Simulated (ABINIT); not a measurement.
# A GW chain in ABINIT: MgO (P6_3/mmc), part 2 of 3

Wanted: ground state, empty states, screening and self-energy for MgO (P6_3/mmc).

ABINIT 10.8.3; LDA and many-body steps on it, plane waves. Known limits of the many-body steps: not at the basis limit; coarse k mesh.

So far. Step 2 (Ground state): The gap is direct, at Γ.

### Step 3. Bands along the symmetry lines

Level of this step: DFT, LDA, plane waves, norm-conserving pseudopotentials (ABINIT).

The cheap functional maps the bands first; the places of the edges decide which points the dearer methods must see.

The input, run.abi:

```
acell 3*1.0 Angstrom
rprim 
  3.486377862706 0.000000000024 0.000000000000
  -1.743188931373 3.019291796283 0.000000000000
  0.000000000000 0.000000000000 4.178041220000
ntypat 2
znucl 12 8
natom 4
typat 1 1 2 2
xred 
  0.666666666667 0.333333333333 0.750000000000
  0.333333333333 0.666666666667 0.250000000000
  0.666666666667 0.333333333333 0.250000000000
  0.333333333333 0.666666666667 0.750000000000
pp_dirpath "pseudos"
pseudos "Mg.upf, O.upf"
ecut 38
iscf -2
irdden 1
kptopt 0
nkpt 75
kpt 
  0.00000000 0.00000000 0.00000000
  0.06250000 0.00000000 0.00000000
  0.12500000 0.00000000 0.00000000
  0.18750000 0.00000000 0.00000000
  0.25000000 0.00000000 0.00000000
  0.31250000 0.00000000 0.00000000
  0.37500000 0.00000000 0.00000000
  0.43750000 0.00000000 0.00000000
  0.50000000 0.00000000 0.00000000
  0.47916667 0.04166667 0.00000000
  0.45833333 0.08333333 0.00000000
  0.43750000 0.12500000 0.00000000
  0.41666666 0.16666666 0.00000000
  0.39583333 0.20833333 0.00000000
  0.37500000 0.25000000 0.00000000
  0.35416666 0.29166666 0.00000000
  0.33333333 0.33333333 0.00000000
  0.29166666 0.29166666 0.00000000
  0.25000000 0.25000000 0.00000000
  0.20833333 0.20833333 0.00000000
  0.16666666 0.16666666 0.00000000
  0.12500000 0.12500000 0.00000000
  0.08333333 0.08333333 0.00000000
  0.04166667 0.04166667 0.00000000
  0.00000000 0.00000000 0.00000000
  0.00000000 0.00000000 0.06250000
  0.00000000 0.00000000 0.12500000
  0.00000000 0.00000000 0.18750000
  0.00000000 0.00000000 0.25000000
  0.00000000 0.00000000 0.31250000
  0.00000000 0.00000000 0.37500000
  0.00000000 0.00000000 0.43750000
  0.00000000 0.00000000 0.50000000
  0.06250000 0.00000000 0.50000000
  0.12500000 0.00000000 0.50000000
  0.18750000 0.00000000 0.50000000
  0.25000000 0.00000000 0.50000000
  0.31250000 0.00000000 0.50000000
  0.37500000 0.00000000 0.50000000
  0.43750000 0.00000000 0.50000000
  0.50000000 0.00000000 0.50000000
  0.47916667 0.04166667 0.50000000
  0.45833333 0.08333333 0.50000000
  0.43750000 0.12500000 0.50000000
  0.41666666 0.16666666 0.50000000
  0.39583333 0.20833333 0.50000000
  0.37500000 0.25000000 0.50000000
  0.35416666 0.29166666 0.50000000
  0.33333333 0.33333333 0.50000000
  0.29166666 0.29166666 0.50000000
  0.25000000 0.25000000 0.50000000
  0.20833333 0.20833333 0.50000000
  0.16666666 0.16666666 0.50000000
  0.12500000 0.12500000 0.50000000
  0.08333333 0.08333333 0.50000000
  0.04166667 0.04166667 0.50000000
  0.00000000 0.00000000 0.50000000
  0.50000000 0.00000000 0.50000000
  0.50000000 0.00000000 0.43750000
  0.50000000 0.00000000 0.37500000
  0.50000000 0.00000000 0.31250000
  0.50000000 0.00000000 0.25000000
  0.50000000 0.00000000 0.18750000
  0.50000000 0.00000000 0.12500000
  0.50000000 0.00000000 0.06250000
  0.50000000 -0.00000000 0.00000000
  0.33333333 0.33333333 0.50000000
  0.33333333 0.33333333 0.43750000
  0.33333333 0.33333333 0.37500000
  0.33333333 0.33333333 0.31250000
  0.33333333 0.33333333 0.25000000
  0.33333333 0.33333333 0.18750000
  0.33333333 0.33333333 0.12500000
  0.33333333 0.33333333 0.06250000
  0.33333333 0.33333333 0.00000000
istwfk *1
nband 27
nbdbuf 6
tolwfr 1e-07
nstep 50
prtwf 0
prtvol 0
indata_prefix "in"
outdata_prefix "out"
tmpdata_prefix "tmp"
```

Command:

```bash
$ OMP_NUM_THREADS=1 mpirun -n 4 abinit run.abi > log
```

Numbers of over 12 decimals in the logs are rounded to 6 here.

The log of the run:

```text
.Version 10.8.3 of ABINIT. v10.8.2 released Aug 2026.

 Symmetries : space group P6_3/m m c (#194); Bravais hP (primitive hexag.)
[... echo of the input left out ...]
== DATASET  1 ==================================================================
-   mpi_nproc: 4, omp_nthreads: 1 (-1 if OMP is not activated)

--- !DatasetInfo
iteration_state: {dtset: 1, }
dimensions: {natom: 4, nkpt: 75, mband: 27, nsppol: 1, nspinor: 1, nspden: 1, mpw: 3346, }
cutoff_energies: {ecut:  38.0, pawecutdg:  -1.0, }
electrons: {nelect:   3.20000000E+01, charge:   0.00000000E+00, occopt:   1.00000000E+00, tsmear:   1.00000000E-02, }

 Real(R)+Recip(G) space primitive vectors, cartesian coordinates (Bohr,Bohr^-1):
 R(1)=  6.5882993  0.0000000  0.0000000  G(1)=  0.1517842  0.0876327  0.0000000
 R(2)= -3.2941497  5.7056346  0.0000000  G(2)=  0.0000000  0.1752653  0.0000000
 R(3)=  0.0000000  0.0000000  7.8953536  G(3)=  0.0000000  0.0000000  0.1266568
 Unit cell volume ucvol=  2.9678973E+02 bohr^3
 Angles (23,13,12)=  9.00000000E+01  9.00000000E+01  1.20000000E+02 degrees

 getcut: wavevector=  0.0000  0.0000  0.0000  ngfft=  40  40  45
         ecut(hartree)=     38.000   => boxcut(ratio)=   2.00828

--- Pseudopotential description ------------------------------------------------
- Mg Generated using ONCVPSP code by D. R. Hamann
- 12.00000  10.00000  180309                  znucl, zion, pspdat
12 -1012 1 -1 1510                            pspcod,pspxc,lmax,lloc,mmax
     nproj     2     2     0
  pspatm : epsatm=    9.23542517
         --- l  ekb(1:nproj) -->
             0    2.239033   -0.828749
             1   -6.545315   -2.523783
 pspatm: atomic psp has been read  and splines computed

- O Generated using ONCVPSP code by D. R. Hamann
-  8.00000   6.00000  201201                  znucl, zion, pspdat
12 -1012 2 -1 926                             pspcod,pspxc,lmax,lloc,mmax
     nproj     2     2     1
  pspatm : epsatm=    6.27558587
         --- l  ekb(1:nproj) -->
             0    6.026028    0.816167
[...]
2   -1.033686
 pspatm: atomic psp has been read  and splines computed

--------------------------------------------------------------------------------

================================================================================
 prteigrs : about to open file out_EIG
 Non-SCF case, kpt    1 (  0.00000  0.00000  0.00000), residuals and eigenvalues=
  2.87E-08  2.84E-08  6.09E-08  5.86E-08  1.15E-08  4.36E-08  7.19E-08  6.93E-08
  2.42E-08  1.14E-08  1.88E-08  6.06E-08  4.70E-08  4.77E-08  7.73E-08  4.59E-08
  2.96E-08  6.63E-08  6.75E-08  5.69E-08  7.75E-09  1.84E-07  1.44E-06  2.10E-08
[...]
-2.5197E+00 -2.5192E+00 -1.3246E+00 -1.3239E+00 -1.3239E+00 -1.3228E+00
 -1.3228E+00 -1.3217E+00 -5.0254E-01 -4.4847E-01 -2.7259E-02  4.3499E-02
  4.3499E-02  7.8007E-02  7.8007E-02  1.0731E-01  2.3102E-01  4.4784E-01
[...]
Non-SCF case, kpt    3 (  0.12500  0.00000  0.00000), residuals and eigenvalues=
[...]
Non-SCF case, kpt   74 (  0.33333  0.33333  0.06250), residuals and eigenvalues=
[...]
Non-SCF case, kpt   75 (  0.33333  0.33333  0.00000), residuals and eigenvalues=
[...]
2.6307E-02  4.0203E-02  4.0203E-02  7.4633E-02  3.7030E-01  4.3417E-01
  4.9881E-01  4.9881E-01  5.9862E-01  6.2130E-01  6.2130E-01  6.8053E-01
[...]
--- !ResultsGS
iteration_state: {dtset: 1, }
comment   : Summary of ground state results
lattice_vectors:
- [  6.5882993,   0.0000000,   0.0000000, ]
- [ -3.2941497,   5.7056346,   0.0000000, ]
- [  0.0000000,   0.0000000,   7.8953536, ]
lattice_lengths: [   6.58830,    6.58830,    7.89535, ]
lattice_angles: [ 90.000,  90.000, 120.000, ] # degrees, (23, 13, 12)
lattice_volume:   2.9678973E+02
convergence: {deltae:  0.000E+00, res2:  0.000E+00, residm:  9.987E-08, diffor:  0.000E+00, }
etotal    :  -1.51822494E+02
entropy   :   0.00000000E+00
fermie    :   1.07305311E-01
cartesian_stress_tensor: null
pressure_GPa: null
xred      :
- [  6.6667E-01,   3.3333E-01,   7.5000E-01, Mg]
- [  3.3333E-01,   6.6667E-01,   2.5000E-01, Mg]
- [  6.6667E-01,   3.3333E-01,   2.5000E-01,  O]
- [  3.3333E-01,   6.6667E-01,   7.5000E-01,  O]
cartesian_forces: null
force_length_stats: {min: null, max: null, mean: null, }

 Integrated electronic density in atomic spheres:
 ------------------------------------------------
 Atom  Sphere_radius  Integrated_density
[...]
================================================================================

 ----iterations are completed or convergence reached----

 Mean square residual over all n,k,spin=   40.908E-09; max=  99.873E-09
 reduced coordinates (array xred) for    4 atoms
[...]
cartesian coordinates (angstrom) at end:
    1      1.743189     1.006431     3.133531
    2     -1.333e-11     2.012861     1.044510
    3      1.743189     1.006431     1.044510
    4     -1.333e-11     2.012861     3.133531
 length scales=  1.889726125908  1.889726125908  1.889726125908 bohr
              =  1.000000000000  1.000000000000  1.000000000000 angstroms
 prteigrs : about to open file out_EIG
 Eigenvalues (hartree) for nkpt=  75  k points:
 kpt#   1, nband= 27, wtk=  1.00000, kpt=  0.0000  0.0000  0.0000 (reduced coord)
[...]
kpt#   2, nband= 27, wtk=  1.00000, kpt=  0.0625  0.0000  0.0000 (reduced coord)
[...]
kpt#   3, nband= 27, wtk=  1.00000, kpt=  0.1250  0.0000  0.0000 (reduced coord)
[...]
kpt#  74, nband= 27, wtk=  1.00000, kpt=  0.3333  0.3333  0.0625 (reduced coord)
[...]
0.68519    0.83152    0.95441
 kpt#  75, nband= 27, wtk=  1.00000, kpt=  0.3333  0.3333  0.0000 (reduced coord)
[...]
-0.46504   -0.46504   -0.02734    0.02631    0.02631    0.04020    0.04020    0.07463
   0.37030    0.43417    0.49881    0.49881    0.59862    0.62130    0.62130    0.68053
   0.68053    0.83236    0.95298

== END DATASET(S) ==============================================================
================================================================================

 -outvars: echo values of variables after computation  --------
            nband          27
             nkpt          75
          spgroup         194
 [... the other variables as echoed above ...]

 Calculation completed.
```

The job ended after 21 s (4 MPI ranks of Arm Neoverse V1, shared host; peak memory 0.35 GiB; 84 s of CPU time).

Numbers from this step:

- gap: 3.366 eV
- k of the valence top: 0, 0, 0
- k of the conduction bottom: 0, 0, 0
- least direct gap: 3.366 eV

The gap is 3.366 eV, as in the run before at this level.

Electronic bands along the path, in eV, zero at the top of the highest filled band:

| point | band 13 | band 14 | band 15 | band 16 | band 17 | band 18 | band 19 | band 20 |
| --- | --- | --- | --- | --- | --- | --- | --- | --- |
| Γ | -1.74 | -0.80 | -0.80 | 0.00 | 3.37 | 9.27 | 12.07 | 12.31 |
| halfway | -2.09 | -1.62 | -0.61 | -0.48 | 5.31 | 9.96 | 10.91 | 10.93 |
| M | -2.35 | -1.98 | -1.31 | -0.52 | 6.85 | 8.95 | 9.73 | 11.87 |
| halfway | -2.24 | -2.00 | -1.43 | -0.72 | 7.01 | 9.27 | 9.49 | 11.63 |
| K | -2.20 | -1.83 | -1.83 | -0.89 | 7.16 | 8.89 | 10.65 | 10.65 |
| halfway | -2.38 | -1.54 | -0.69 | -0.63 | 5.74 | 9.96 | 10.49 | 11.04 |
| Γ | -1.74 | -0.80 | -0.80 | 0.00 | 3.37 | 9.27 | 12.07 | 12.31 |
| halfway | -1.61 | -0.99 | -0.94 | -0.94 | 4.44 | 8.29 | 12.19 | 12.19 |
| A | -1.29 | -1.29 | -1.29 | -1.29 | 6.36 | 6.36 | 12.67 | 12.67 |
| halfway | -1.42 | -1.42 | -0.93 | -0.93 | 6.84 | 6.84 | 12.00 | 12.00 |
| L | -1.54 | -1.54 | -0.82 | -0.82 | 7.18 | 7.18 | 11.78 | 11.78 |
| halfway | -2.08 | -2.08 | -0.52 | -0.52 | 7.56 | 7.56 | 11.31 | 11.31 |
| H | -2.50 | -2.50 | -0.37 | -0.37 | 8.01 | 8.01 | 10.72 | 10.72 |
| halfway | -1.65 | -1.65 | -0.76 | -0.76 | 7.01 | 7.01 | 11.85 | 11.85 |
| A | -1.29 | -1.29 | -1.29 | -1.29 | 6.36 | 6.36 | 12.67 | 12.67 |
| jump to L | -1.54 | -1.54 | -0.82 | -0.82 | 7.18 | 7.18 | 11.78 | 11.78 |
| halfway | -2.13 | -1.73 | -0.85 | -0.62 | 6.97 | 7.79 | 10.68 | 12.42 |
| M | -2.35 | -1.98 | -1.31 | -0.52 | 6.85 | 8.95 | 9.73 | 11.87 |
| jump to H | -2.50 | -2.50 | -0.37 | -0.37 | 8.01 | 8.01 | 10.72 | 10.72 |
| halfway | -3.17 | -1.43 | -0.85 | -0.85 | 7.39 | 8.65 | 10.71 | 10.71 |
| K | -2.20 | -1.83 | -1.83 | -0.89 | 7.16 | 8.89 | 10.65 | 10.65 |

The electronic bands as a text plot (rows in eV, shown from -8.0 to 9.4 only):

```
    9.0 |     +++++++++      ++                            +  +++
    8.3 |                      +             +           ++ ++
    7.6 |                       +         +++ ++++     ++   ++++
    6.8 |      ++++++++          +  ++++++        +++  +++++    +
    6.1 |    ++        +         +++                 ++
    5.4 |   +           +
    4.7 |  +             +     ++
    3.9 | +               +++ +
    3.2 |+                   +
    2.5 |
    1.8 |
    1.0 |
    0.3 |*
   -0.4 | *********    ********           *********    *******
   -1.1 |***  ********** *****************         ****** **  ***
   -1.8 |*************************     *****    ***    ***** *  *
   -2.6 |  ** ****** *****       ****       ****    ***  ****  **
   -3.3 |*********** ************    **      *   ***   **  ******
   -4.0 |           *                  ****** ***      ****
   -4.7 |
   -5.5 |
   -6.2 |
   -6.9 |
   -7.6 |
         Γ      M   K        Γ    A      L   H       A|L  M|H   K
```

### Step 4. Empty states on the mesh, 3×3×4 mesh, 1140 bands

The sums over transitions need many empty states on a uniform mesh; this step solves for them.

The input, run.abi:

```
acell 3*1.0 Angstrom
rprim 
  3.486377862706 0.000000000024 0.000000000000
  -1.743188931373 3.019291796283 0.000000000000
  0.000000000000 0.000000000000 4.178041220000
ntypat 2
znucl 12 8
natom 4
typat 1 1 2 2
xred 
  0.666666666667 0.333333333333 0.750000000000
  0.333333333333 0.666666666667 0.250000000000
  0.666666666667 0.333333333333 0.250000000000
  0.333333333333 0.666666666667 0.750000000000
pp_dirpath "pseudos"
pseudos "Mg.upf, O.upf"
ecut 38
ngkpt 3 3 4
nshiftk 1
shiftk 0 0 0
kptopt 1
chksymbreak 0
irdden 1
istwfk *1
nband 1140
prtvol 0
optdriver 6
gwr_task "HDIAGO"
paral_kgb 0
occopt 1
indata_prefix "in"
outdata_prefix "out"
tmpdata_prefix "tmp"
```

The log of the run:

```text
[banner, memory and clock lines left out]
.Version 10.8.3 of ABINIT. v10.8.2 released Aug 2026.

 Symmetries : space group P6_3/m m c (#194); Bravais hP (primitive hexag.)
[... echo of the input left out ...]
== DATASET  1 ==================================================================
-   mpi_nproc: 4, omp_nthreads: 1 (-1 if OMP is not activated)

--- !DatasetInfo
iteration_state: {dtset: 1, }
dimensions: {natom: 4, nkpt: 9, mband: 1140, nsppol: 1, nspinor: 1, nspden: 1, mpw: 3333, }
cutoff_energies: {ecut:  38.0, pawecutdg:  -1.0, }
electrons: {nelect:   3.20000000E+01, charge:   0.00000000E+00, occopt:   1.00000000E+00, tsmear:   1.00000000E-02, }

.Using double precision arithmetic; gwpc =  8

- Reading GS density from: in_DEN

--- Pseudopotential description ------------------------------------------------
- Mg Generated using ONCVPSP code by D. R. Hamann
- 12.00000  10.00000  180309                  znucl, zion, pspdat
12 -1012 1 -1 1510                            pspcod,pspxc,lmax,lloc,mmax
     nproj     2     2     0
  pspatm : epsatm=    9.23542517
         --- l  ekb(1:nproj) -->
             0    2.239033   -0.828749
             1   -6.545315   -2.523783
 pspatm: atomic psp has been read  and splines computed

- O Generated using ONCVPSP code by D. R. Hamann
-  8.00000   6.00000  201201                  znucl, zion, pspdat
12 -1012 2 -1 926                             pspcod,pspxc,lmax,lloc,mmax
     nproj     2     2     1
  pspatm : epsatm=    6.27558587
         --- l  ekb(1:nproj) -->
             0    6.026028    0.816167
             1   -4.798959   -1.172522
             2   -1.033686
 pspatm: atomic psp has been read  and splines computed

   9.92704707E+02                                ecore*ucvol(ha*bohr**3)

 Total charge density [el/Bohr^3]
)     Maximum=    3.3719E+00  at reduced coord.    0.7000    0.3750    0.7111
)     Minimum=    3.3875E-03  at reduced coord.    0.0000    0.0000    0.0000
   Integrated=    3.2000E+01

 === KS gaps after direct diagonalization ===
 Direct band gap semiconductor
 Fundamental gap:     3.366 (eV)
   VBM:     2.920 (eV) at k: [ 0.0000E+00,  0.0000E+00,  0.0000E+00]
   CBM:     6.286 (eV) at k: [ 0.0000E+00,  0.0000E+00,  0.0000E+00]
 Direct gap:         3.366 (eV) at k: [ 0.0000E+00,  0.0000E+00,  0.0000E+00]

== END DATASET(S) ==============================================================

 -outvars: echo values of variables after computation  --------
           etotal      0.0000000000E+00
            nband        1140
             nkpt           9
          spgroup         194
 [... the other variables as echoed above ...]

 Calculation completed.
```

It took 98 s on 4 MPI ranks; peak memory 2.8 GiB.

Numbers from this step:

```
gap                                                           : 3.366 eV
k of the valence top                                          : 0, 0, 0
k of the conduction bottom                                    : 0, 0, 0
least direct gap                                              : 3.366 eV
k points computed                                             : 9
lowest point of the top converged band, above the valence top : 488.0582 eV
```

On this mesh the gap is 3.366 eV.

### Step 5. Screening, 3×3×4 mesh, 785 bands, screening to 466.9 eV

The RPA dielectric matrix is built and inverted for each q.

This step: RPA screening on LDA, plane waves, norm-conserving pseudopotentials.

run.abi: that of step 4 with these lines changed.

```diff
@@ -22,10 +22,11 @@
 chksymbreak 0
-irdden 1
 istwfk *1
-nband 1140
-prtvol 0
-optdriver 6
-gwr_task "HDIAGO"
-paral_kgb 0
 occopt 1
+irdwfk 1
+optdriver 3
+nband 785
+ecuteps 17.16
+inclvkb 2
+awtr 1
+symchi 1
 indata_prefix "in"
```

The log of the run:

```text
.Version 10.8.3 of ABINIT. v10.8.2 released Aug 2026.

 Symmetries : space group P6_3/m m c (#194); Bravais hP (primitive hexag.)
[... echo of the input left out ...]
== DATASET  1 ==================================================================
-   mpi_nproc: 4, omp_nthreads: 1 (-1 if OMP is not activated)

--- !DatasetInfo
iteration_state: {dtset: 1, }
dimensions: {natom: 4, nkpt: 9, mband: 785, nsppol: 1, nspinor: 1, nspden: 1, mpw: 3333, }
cutoff_energies: {ecut:  38.0, pawecutdg:  -1.0, }
electrons: {nelect:   3.20000000E+01, charge:   0.00000000E+00, occopt:   1.00000000E+00, tsmear:   1.00000000E-02, }

 SCREENING: Calculation of the susceptibility and dielectric matrices

 Based on a program developped by R.W. Godby, V. Olevano, G. Onida, and L. Reining.
 Incorporated in ABINIT by V. Olevano, G.-M. Rignanese, and M. Torrent.
.Using double precision arithmetic ; gwpc =  8

[... cell and pseudopotentials left out ...]
--------------------------------------------------------------------------------

 ==== K-mesh for the wavefunctions ====
 Number of points in the irreducible wedge :     9
[... list of points left out ...]
 Together with 24 symmetry operations and time-reversal symmetry
 yields    36 points in the full Brillouin Zone.

 ==== Q-mesh for the screening function ====
 Number of points in the irreducible wedge :     9
[... list of points left out ...]
 Together with 24 symmetry operations and time-reversal symmetry
 yields    36 points in the full Brillouin Zone.

 setmesh: FFT mesh size selected  =    27x   27x   40
          total number of points  =        29160

 vcoul_init : cutoff-mode = AUXILIARY_FUNCTION
 q-points for optical limit:   1
     1)      0.000010    0.000020    0.000030

- screening: taking advantage of time-reversal symmetry
- Maximum band index for partially occupied states nbvw = 16
- Remaining bands to be divided among processors   nbcw = 769
- Number of bands treated by each node ~192

 Number of electrons calculated from density =   32.0000; Expected =   32.0000
 average of density, n =  0.107820
 r_s =    1.3034
 omega_plasma =   31.6742 [eV]

 calculating chi0 at frequencies [eV] :
  1    0.000000E+00    0.000000E+00
  2    0.000000E+00    3.167424E+01

--------------------------------------------------------------------------------
  q-point number  1        q = ( 0.000000, 0.000000, 0.000000) [r.l.u.]
--------------------------------------------------------------------------------
[... chi0 elements left out ...]
 For q-point:  0.000010 0.000020 0.000030
  dielectric constant =   2.9922
  dielectric constant without local fields =   3.2434

  Average fulfillment of the sum rule on Im[epsilon] for q-point    1 :    102.70  [%]
[... wings left out ...]
  q-point number  2        q = ( 0.333333, 0.000000, 0.000000) [r.l.u.]
--------------------------------------------------------------------------------
[... chi0 elements left out ...]
  Average fulfillment of the sum rule on Im[epsilon] for q-point    2 :    105.42  [%]

 [... 7 further q-points ...]
```

Elapsed: 24 min, on 4 MPI ranks; peak memory 4.3 GiB; 1.6 h of CPU time.

Numbers from this step:

```
ε∞ with local fields, on this mesh, along the program's q direction : 2.992
the same without local fields                                       : 3.243
plasma frequency                                                    : 31.67 eV
plane waves in the screening matrix                                 : 999
```

Local fields lower ε∞ by 8 %. On a Γ-centred mesh this coarse the value itself is usually too large, while a short band sum pulls it down.

(Part 2 of 3 ends here.)

[Paths, hosts, dates, memory and timing lines, banners, echoed tables and standing remarks are left out of the program output.]

[Logs are printed without paths, hosts, clocks, repeated set-up lines and the standing remarks that a program may print on its own settings, such as how far it seeks lower states.]

[Runs of the session that timed out or met a known fault of the program may be left out.]

[Hosts, paths, dates, database ids (printed as entryN), source tags and the programs' standing remarks are cut or masked in the printed files.]

[G0W0 gaps are taken among the corrected bands and points alone; a level outside them can change the order at an edge.]

[Where the unnamed code stands beside ABINIT at settings called matched, ABINIT's density can come from a denser mesh and the files from another edition; pairs whose starting gaps differed by over 0.03 eV were left out, so agreement reads better than it is.]
